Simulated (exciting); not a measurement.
## Electron–core-hole interaction in the Hf L₃ spectrum of HfO2

How far do the exchange and direct terms reshape the Hf L₃ edge of HfO2?

Program: exciting sodium. Level of theory: X-ray absorption, core-level Bethe-Salpeter equation, exchange and statically screened direct term, Tamm-Dancoff, all-electron LAPW+lo LDA. Results are calculated unless marked as measured.

## Step 1: The starting structure

Symmetry: P2_1/c, No. 14, monoclinic system. The conventional cell has a = 5.118 Å, b = 5.186 Å, c = 5.284 Å, α = 90.00°, β = 99.35°, γ = 90.00°. Nearest to Hf lie 7 O at 2.03 to 2.25 Å. O has 3 Hf at 2.03 to 2.12 Å nearest. O has 4 Hf at 2.14 to 2.25 Å nearest. Farther neighbours and most contacts between anions are not listed.

As a file:

```cif
data_structure
_symmetry_space_group_name_H-M 'P2_1/c'
_symmetry_Int_Tables_number 14
_cell_length_a 5.1180
_cell_length_b 5.1857
_cell_length_c 5.2841
_cell_angle_alpha 90.000
_cell_angle_beta 99.352
_cell_angle_gamma 90.000
_cell_volume 138.38
loop_
_atom_site_label
_atom_site_type_symbol
_atom_site_symmetry_multiplicity
_atom_site_Wyckoff_symbol
_atom_site_fract_x
_atom_site_fract_y
_atom_site_fract_z
_atom_site_occupancy
Hf1 Hf 4 e 0.27550 0.46030 0.70800 1
O1 O 4 e 0.07420 0.16840 0.84670 1
O2 O 4 e 0.44870 0.74190 0.98010 1
```

Differences between curves are given as r.m.s. difference over r.m.s. height.

## Step 2: The self-consistent potential

The species files are the program's own, with muffin-tin radii set in the input.

input.xml

```
<input>
  <title>HfO2</title>
  <structure speciespath="." autormt="false" epslat="1.0e-5">
    <crystal>
      <basevect>9.6716183041 0.0000000000 0.0000000000</basevect>
      <basevect>0.0000000000 9.7995527627 0.0000000000</basevect>
      <basevect>-1.6226380161 0.0000000000 9.8527809441</basevect>
    </crystal>
    <species speciesfile="Hf.xml" rmt="2.161">
      <atom coord="0.2755000000 0.4603000000 0.7080000000"/>
      <atom coord="0.7245000000 0.9603000000 0.7920000000"/>
      <atom coord="0.7245000000 0.5397000000 0.2920000000"/>
      <atom coord="0.2755000000 0.0397000000 0.2080000000"/>
    </species>
    <species speciesfile="O.xml" rmt="1.567">
      <atom coord="0.0742000000 0.1684000000 0.8467000000"/>
      <atom coord="0.9258000000 0.6684000000 0.6533000000"/>
      <atom coord="0.9258000000 0.8316000000 0.1533000000"/>
      <atom coord="0.0742000000 0.3316000000 0.3467000000"/>
      <atom coord="0.4487000000 0.7419000000 0.9801000000"/>
      <atom coord="0.5513000000 0.2419000000 0.5199000000"/>
      <atom coord="0.5513000000 0.2581000000 0.0199000000"/>
      <atom coord="0.4487000000 0.7581000000 0.4801000000"/>
    </species>
  </structure>
  <groundstate do="fromscratch" xctype="LDA_PW" ngridk="4 3 3" rgkmax="6.5" gmaxvr="14" nempty="8" swidth="0.001" maxscl="100" epsengy="1e-5"/>
</input>
```

Command:

```bash
> OMP_NUM_THREADS=1 mpirun -n 4 exciting
```

Log:

```text
EXCITING SODIUM started
********************************************************************************
* Ground-state run starting from atomic densities                              *
********************************************************************************
+ Starting initialization                                                      +
 Lattice vectors (cartesian) :
      9.6716183041      0.0000000000      0.0000000000
      0.0000000000      9.7995527627      0.0000000000
     -1.6226380161      0.0000000000      9.8527809441
 Reciprocal lattice vectors (cartesian) :
      0.6496519103     -0.0000000000      0.1069900866
      0.0000000000      0.6411706186     -0.0000000000
      0.0000000000      0.0000000000      0.6377067899
 Unit cell volume                           :     933.8222796601
 Brillouin zone volume                      :       0.2656289305
 Species :    1 (Hf)
     parameters loaded from                 :    Hf.xml
     name                                   :    hafnium
     nuclear charge                         :     -72.00000000
     electronic charge                      :      72.00000000
     atomic mass                            :  325367.36570000
     muffin-tin radius                      :       2.16100000
     # of radial points in muffin-tin       :     600
     atomic positions (lattice) :
       1 :   0.00000000  0.00000000  0.00000000
       2 :   0.44900000  0.50000000  0.08400000
       3 :   0.44900000  0.07940000  0.58400000
       4 :   0.00000000  0.57940000  0.50000000
 Species :    2 (O)
     parameters loaded from                 :    O.xml
     name                                   :    oxygen
     nuclear charge                         :      -8.00000000
     electronic charge                      :       8.00000000
     atomic mass                            :   29165.12203000
     muffin-tin radius                      :       1.56700000
     # of radial points in muffin-tin       :     250
     atomic positions (lattice) :
       1 :   0.79870000  0.70810000  0.13870000
       2 :   0.65030000  0.20810000  0.94530000
       3 :   0.65030000  0.37130000  0.44530000
       4 :   0.79870000  0.87130000  0.63870000
       5 :   0.17320000  0.28160000  0.27210000
       6 :   0.27580000  0.78160000  0.81190000
       7 :   0.27580000  0.79780000  0.31190000
       8 :   0.17320000  0.29780000  0.77210000
 Total number of atoms per unit cell        :      12
 Spin treatment                             :    spin-unpolarised
 Number of Bravais lattice symmetries       :       4
 Number of crystal symmetries               :       4
 k-point grid                               :       4    3    3
 Total number of k-points                   :      14
 k-point set is reduced with crystal symmetries
 R^MT_min * |G+k|_max (rgkmax)              :       6.50000000
 Species with R^MT_min                      :       2 (O)
 Maximum |G+k| for APW functions            :       4.14805361
 Maximum |G| for potential and density      :      14.00000000
 G-vector grid sizes                        :      45    45    45
 Total number of G-vectors                  :   43279
 Maximum angular momentum used for
     APW functions                          :       8
     computing H and O matrix elements      :       8
     potential and density                  :       8
     inner part of muffin-tin               :       2
 Total nuclear charge                       :    -352.00000000
 Total electronic charge                    :     352.00000000
 Total core charge                          :     200.00000000
 Total valence charge                       :     152.00000000
 Number of empty states                     :       8
 Total number of valence states             :      85
 Maximum Hamiltonian size                   :    1282
 Maximum number of plane-waves              :    1142
 Total number of local-orbitals             :     140
 Exchange-correlation type                  :       3
     Perdew-Wang, Phys. Rev. B 45, 13244 (1992)
 Smearing scheme                            :    Gaussian
 Smearing width                             :       0.00100000
 Using multisecant Broyden potential mixing
+ Ending initialization                                                        +
********************************************************************************
* Groundstate module started                                                   *
********************************************************************************
 Output level for this task is set to normal
+ Self-consistent loop started                                                 +
 Density and potential initialised from atomic data
+ SCF iteration number :    1                                                  +
 Total energy                               :    -60888.47091634
 _______________________________________________________________
 Fermi energy                               :         0.28202745
 Kinetic energy                             :     68151.54100100
 Coulomb energy                             :   -127770.43121552
 Exchange energy                            :     -1235.28897949
 Correlation energy                         :       -34.29172234
 DOS at Fermi energy (states/Ha/cell)       :         0.00000000
 Electron charges :
     core                                   :       200.00000000
     core leakage                           :         0.00019204
     valence                                :       152.00000000
     interstitial                           :        17.62846643
     charge in muffin-tin spheres :
                  atom     1    Hf          :        68.26198354
                  atom     2    Hf          :        68.26198354
                  atom     3    Hf          :        68.26198354
                  atom     4    Hf          :        68.26198354
                  atom     5     O          :         7.69899209
                  atom     6     O          :         7.69899209
                  atom     7     O          :         7.69899209
                  atom     8     O          :         7.69899209
                  atom     9     O          :         7.63190776
                  atom    10     O          :         7.63190776
                  atom    11     O          :         7.63190776
                  atom    12     O          :         7.63190776
     total charge in muffin-tins            :       334.37153357
     total charge                           :       352.00000000
 Estimated fundamental gap                  :         0.26968897
        valence-band maximum at    1      0.0000  0.0000  0.0000
     conduction-band minimum at    3      0.5000  0.0000  0.0000
[... further iterations ...]
| Convergence targets achieved. Performing final SCF iteration                 +
 Total energy                               :    -60954.74772033
 _______________________________________________________________
 Fermi energy                               :         0.33152821
 Kinetic energy                             :     68093.20690207
 Coulomb energy                             :   -127779.68862530
 Exchange energy                            :     -1234.04417250
 Correlation energy                         :       -34.22182460
 DOS at Fermi energy (states/Ha/cell)       :         0.00000000
 Electron charges :
     core                                   :       200.00000000
     core leakage                           :         0.00018599
     valence                                :       152.00000000
     interstitial                           :        20.16939819
     charge in muffin-tin spheres :
                  atom     1    Hf          :        68.72260974
                  atom     2    Hf          :        68.72260974
                  atom     3    Hf          :        68.72260974
                  atom     4    Hf          :        68.72260974
                  atom     5     O          :         7.12650614
                  atom     6     O          :         7.12650614
                  atom     7     O          :         7.12650614
                  atom     8     O          :         7.12650614
                  atom     9     O          :         7.10853457
                  atom    10     O          :         7.10853457
                  atom    11     O          :         7.10853457
                  atom    12     O          :         7.10853457
     total charge in muffin-tins            :       331.83060181
     total charge                           :       352.00000000
 Estimated fundamental gap                  :         0.14549681
        valence-band maximum at    1      0.0000  0.0000  0.0000
     conduction-band minimum at    3      0.5000  0.0000  0.0000
+ Self-consistent loop stopped                                                 +
 STATE.OUT is written
********************************************************************************
* Groundstate module stopped                                                   *
********************************************************************************
 Total time spent (seconds)                 :       381.22
| EXCITING SODIUM stopped                                                      =
```

The job ended after 6.4 min (4 MPI ranks of Arm Neoverse V1, shared host).

The mesh shows a gap of 3.96 eV. Core levels (Dirac, from the valence top):

```csv
atom,level,energy (eV)
Hf,3s1/2,-2529.8
Hf,3p1/2,-2309.1
Hf,3p3/2,-2053.9
Hf,3d3/2,-1679.1
Hf,3d5/2,-1623.4
Hf,4s1/2,-503.5
Hf,4p1/2,-413.1
Hf,4p3/2,-354.5
Hf,4d3/2,-205.7
Hf,4d5/2,-194.9
O,1s1/2,-499.8
```

## Step 3: A richer basis for the empty states

Each species file gets more local orbitals, built from u and its energy derivative at 0.15 Ha and u at 0.9 Ha.

input.xml is that of step 2.

SPECIES.xml, added lines

```
<lo l="L">  <!-- L = 0, 1, 2, and 3 from Cs on -->
  <wf matchingOrder="0" trialEnergy="0.1500" searchE="false"/>
  <wf matchingOrder="1" trialEnergy="0.1500" searchE="false"/>
  <wf matchingOrder="0" trialEnergy="0.9000" searchE="false"/>
</lo>
```

Command:

```bash
> OMP_NUM_THREADS=1 mpirun -n 4 exciting
```

Log:

```text
EXCITING SODIUM started
********************************************************************************
* Ground-state run starting from atomic densities                              *
********************************************************************************
+ Starting initialization                                                      +
[... lattice and species ...]
 Spin treatment                             :    spin-unpolarised
 Number of Bravais lattice symmetries       :       4
[...]
valence-band maximum at    1      0.0000  0.0000  0.0000
     conduction-band minimum at    3      0.5000  0.0000  0.0000
+ Self-consistent loop stopped                                                 +
 STATE.OUT is written
********************************************************************************
* Groundstate module stopped                                                   *
********************************************************************************
 Total time spent (seconds)                 :       451.55
| EXCITING SODIUM stopped                                                      =
[key lines of the parts left out:]
Total energy                               :    -60954.75108213
Fermi energy                               :         0.33186219
```

The job ended after 7.5 min (4 MPI ranks).

Against the first ground state the total energy moves by -8 meV an atom and the gap by 0.00 eV.

[end of part 1 of 3]

[Banner, clock and machine lines of the logs are left out without a mark of their own.]

[Logs are printed without paths, hosts, clocks, repeated set-up lines and the standing remarks that a program may print on its own settings, such as how far it seeks lower states.]

[Hosts, paths, dates, database ids (printed as entryN), source tags and the programs' standing remarks are cut or masked in the printed files.]
